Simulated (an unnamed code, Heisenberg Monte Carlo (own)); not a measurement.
# Cr3Te4: a mean-field model with two kinds of site, by hand

Given the couplings of Cr3Te4, at what temperature do the two kinds of site order in mean field, and which carries the larger order?

Method: PBEsol with U = 3.5 eV on Cr d; plane-wave spin-polarised DFT, collinear, default PAW files, exchange couplings from one run's states, in the unnamed code.

**What experiment says.**

For Cr3Te4, monoclinic NiAs-derived, ordered Cr vacancies (sintered polycrystal, spark plasma sintering), “Large Magnetic-Field-Induced Strains in Sintered Chromium Tellurides” (2022, arxiv:2211.13388) gives, by magnetization at 100 Oe: ordering temperature (Curie temperature) 330 K.

## 1. The structure

The structure is monoclinic, space group C2/m (No. 12). Conventional cell: a = 14.252 Å, b = 4.003 Å, c = 6.984 Å, α = 90.00°, β = 118.07°, γ = 90.00°. Nearest to Cr lie 6 Te at 2.80 to 2.83 Å. Nearest to Cr lie 6 Te at 2.72 to 2.85 Å. Nearest to Te lie 5 Cr at 2.81 to 2.85 Å. Nearest to Te lie 4 Cr at 2.72 to 2.80 Å. Farther neighbours and most contacts between anions are not listed.

## 2. Given

Input file input.yaml:

```yaml
crystal:
  lattice:
    - [7.1258971325, -2.00129484, 0.0]
    - [7.1258971325, 2.00129484, 0.0]
    - [-3.2858711977, 0.0, 6.1627202627]
  atoms:
    - { symbol: Cr, position: [0.0, 0.0, 0.0], spin: 3.8 }
    - { symbol: Cr, position: [0.7406675, 0.7406675, 0.72285042], spin: 3.6 }
    - { symbol: Cr, position: [0.2593325, 0.2593325, 0.27714958], spin: 3.6 }
    - { symbol: Te, position: [0.63333127, 0.63333127, 0.9733652] }
    - { symbol: Te, position: [0.36666873, 0.36666873, 0.0266348] }
    - { symbol: Te, position: [0.87738752, 0.87738752, 0.54784175] }
    - { symbol: Te, position: [0.12261248, 0.12261248, 0.45215825] }
magnetization:
  spin_polarized: true
kpoints:
  mp_grid: { grid: [8, 8, 6] }
  band_path:
    path:
      - [0.0, 0.0, 0.0]
      - [-0.2753247381, 0.2753247381, 0.0]
      - [-0.7246752619, -0.2753247381, 0.0]
      - [-0.5, -0.5, 0.0]
      - [0.0, 0.0, 0.0]
      - [-0.5, -0.5, 0.5]
      - [-0.7489893638, -0.2510106362, 0.5]
    npoints: 11
hamiltonian:
  xc: pbesol
  hubbard:
    sites: [{ species: Cr, l: d, u_eff: 3.5, starting_ns: occupation_matrices }]
scf:
  occupations: { method: fermi_dirac, width: 0.05 }
  lower_state_search: "off"
output:
  write_bands: true
  eigenstates:
    nscf_kmesh: { grid: [8, 8, 6] }
    top_band: c106
    exchange_couplings: { magnetic: [{ species: Cr }] }
checkpoint:
  read: ground.run
```

On the command line:

```bash
$ dft run input.yaml --threads 4 --pin off --max-ram 15360MiB --backend cpu --events-out ev --progress --plain --runs-dir out
```

Numbers of over 12 decimals in the logs are rounded to 6 here.

Output:

```text
[...]
k-point 1 ↑: bands = [... 49 lower, 7.6429, 7.8723, 7.9447, 8.0446, 8.6944, 9.6582, 9.7517, 10.2574, ... 14 higher]
  k-point 2 ↑: bands = [... 49 lower, 7.6137, 7.9320, 8.1495, 8.1964, 8.6192, 9.0136, 9.4164, 9.7415, ... 14 higher]
  k-point 113 ↓: bands = [... 49 lower, 13.0108, 13.3454, 13.3759, 13.6845, 13.9344, 13.9525, 13.9637, 14.0947, ... 14 higher]
Occupation matrices written to <dir>
[key lines of the parts left out:]
SCF converged after 12 iterations
Magnetization: 10.1017 μB (58.0509 up, 47.9491 down)
Free energy (F): -37649.208302 eV
Fermi energy:    10.213771 eV
```

It took 66 min on 4 threads of Arm Neoverse V2, shared host; peak memory 5.8 GiB.

This run about the ferromagnetic state, at constrained moments, gave the couplings below, with E = −Σ J_ij e_i·e_j over ordered pairs of unit vectors. The magnetic atoms fall into two kinds: Cr(A) (Cr1) and Cr(B) (Cr2 and Cr3). For one atom of each kind the table lists the shells whose term z × |J| reaches 5 % of the larger total from either end (a cut chosen so that the result stays within 4 % of the full sum); s is +1 for parallel and −1 for opposed moments in this state.

| from | to | distance (Å) | z | s | J (meV) | z s J (meV) |
| --- | --- | --- | --- | --- | --- | --- |
| Cr(A) | Cr(A) | 4.00 | 2 | +1 | 3.38 | 6.76 |
| Cr(A) | Cr(A) | 7.53 | 4 | +1 | 1.68 | 6.72 |
| Cr(A) | Cr(B) | 3.27 | 2 | +1 | 6.14 | 12.3 |
| Cr(A) | Cr(B) | 5.00 | 4 | +1 | 9.05 | 36.2 |
| Cr(A) | Cr(B) | 5.08 | 4 | +1 | 5.07 | 20.3 |
| Cr(A) | Cr(B) | 5.17 | 4 | +1 | 6.5 | 26 |
| Cr(B) | Cr(A) | 3.27 | 1 | +1 | 6.14 | 6.14 |
| Cr(B) | Cr(A) | 5.00 | 2 | +1 | 9.05 | 18.1 |
| Cr(B) | Cr(A) | 5.08 | 2 | +1 | 5.07 | 10.1 |
| Cr(B) | Cr(A) | 5.17 | 2 | +1 | 6.5 | 13 |
| Cr(B) | Cr(B) | 3.81 | 2 | +1 | 15.1 | 30.2 |
| Cr(B) | Cr(B) | 4.00 | 2 | +1 | 9.52 | 19.0 |
| Cr(B) | Cr(B) | 4.25 | 2 | +1 | 6.17 | 12.3 |

## 3. The molecular fields

Let m_A and m_B be the thermal means along each atom's own direction. Each pair counts twice, so an atom of kind a feels h_a = 2 Σ_b M_ab m_b, with M_ab the sum of z s J from a to the atoms of kind b. For classical unit spins m_a ≈ h_a/(3 k_BT) near the transition, so order sets in where k_BT = (2/3) λ, with λ the largest eigenvalue of M.

| M (meV) | to Cr(A) | to Cr(B) |
| --- | --- | --- |
| from Cr(A) | 13.48 | 94.76 |
| from Cr(B) | 47.38 | 61.58 |

λ = (M_AA + M_BB)/2 + √[((M_AA − M_BB)/2)² + M_AB M_BA] = 37.53 + √[(-24.05)² + 4490] = 109 meV, so T = 2 × 108.7 / (3 × 0.08617) = 841 K. The program, with all shells, gives 871 K.

## 4. Outcome

```yaml
largest_eigenvalue_of_m: 109 meV
mean_field_temperature_by_hand: 841 K
mean_field_temperature_of_the_program: 871 K
```

What this shows: The 2 × 2 matrix gives a mean-field temperature of 841 K, 3.4 % from the program's value. The eigenvector has m_B/m_A = 1.0: just below the transition both kinds order alike. With fluctuations the other estimates are 639 K by Tyablikov, 662 K by Monte Carlo (own code), smoothed heat-capacity peak and 732 K by its susceptibility peak. Possible causes of the miss against experiment: the U used is a customary value; the cell is not a measured one.

To bear in mind: On simple test lattices, Monte Carlo cells of this size put the heat-capacity peak about 5 % under the transition. The temperatures are classical; quantum spins would order higher and widen every miss. This exercise is set only for crystals whose listed pairs give the program's mean-field value within 4 %, so that agreement is no test of the method. Temperatures are for classical spins of fixed length. The cell is a computed entry of a database, at its computed volume; whether it is the phase that this substance takes at low temperature was not checked, so the results belong to this structure alone. The program's own search for lower states was off in the run that this rests on. This state has no gap, for one spin at least. Whether the real crystal is a metal was not checked: correlation or a distortion that this level or cell lacks can open a gap in such compounds, and a U can create order in a metal.

Calculation against experiment:

| quantity | measured | mean field, by hand | Tyablikov | Monte Carlo (own code), smoothed heat-capacity peak | its susceptibility peak |
| --- | --- | --- | --- | --- | --- |
| ordering temperature (K) | 330 | 841 (+154.9 %) | 639 (+93.6 %) | 662 (+100.7 %) | 732 (+122.0 %) |

Measured values from arxiv:2211.13388 (2022).

Verdict: For the ordering temperature, of the levels listed nearest comes Tyablikov (+93.6 %, a clear miss) and farthest mean field, by hand (+154.9 %, a clear miss). No cell relaxation is part of this session.

[Logs and program files are shortened in this print: banners, set-up blocks, solver, clock and traceback lines can be left out without a mark of their own.]

[Logs are printed without paths, hosts, clocks, repeated set-up lines and the standing remarks that a program may print on its own settings, such as how far it seeks lower states.]

[Hosts, paths, dates, database ids (printed as entryN), source tags and the programs' standing remarks are cut or masked in the printed files.]

[Where a cell is said to come from a database of computed structures, the database is the Materials Project.]
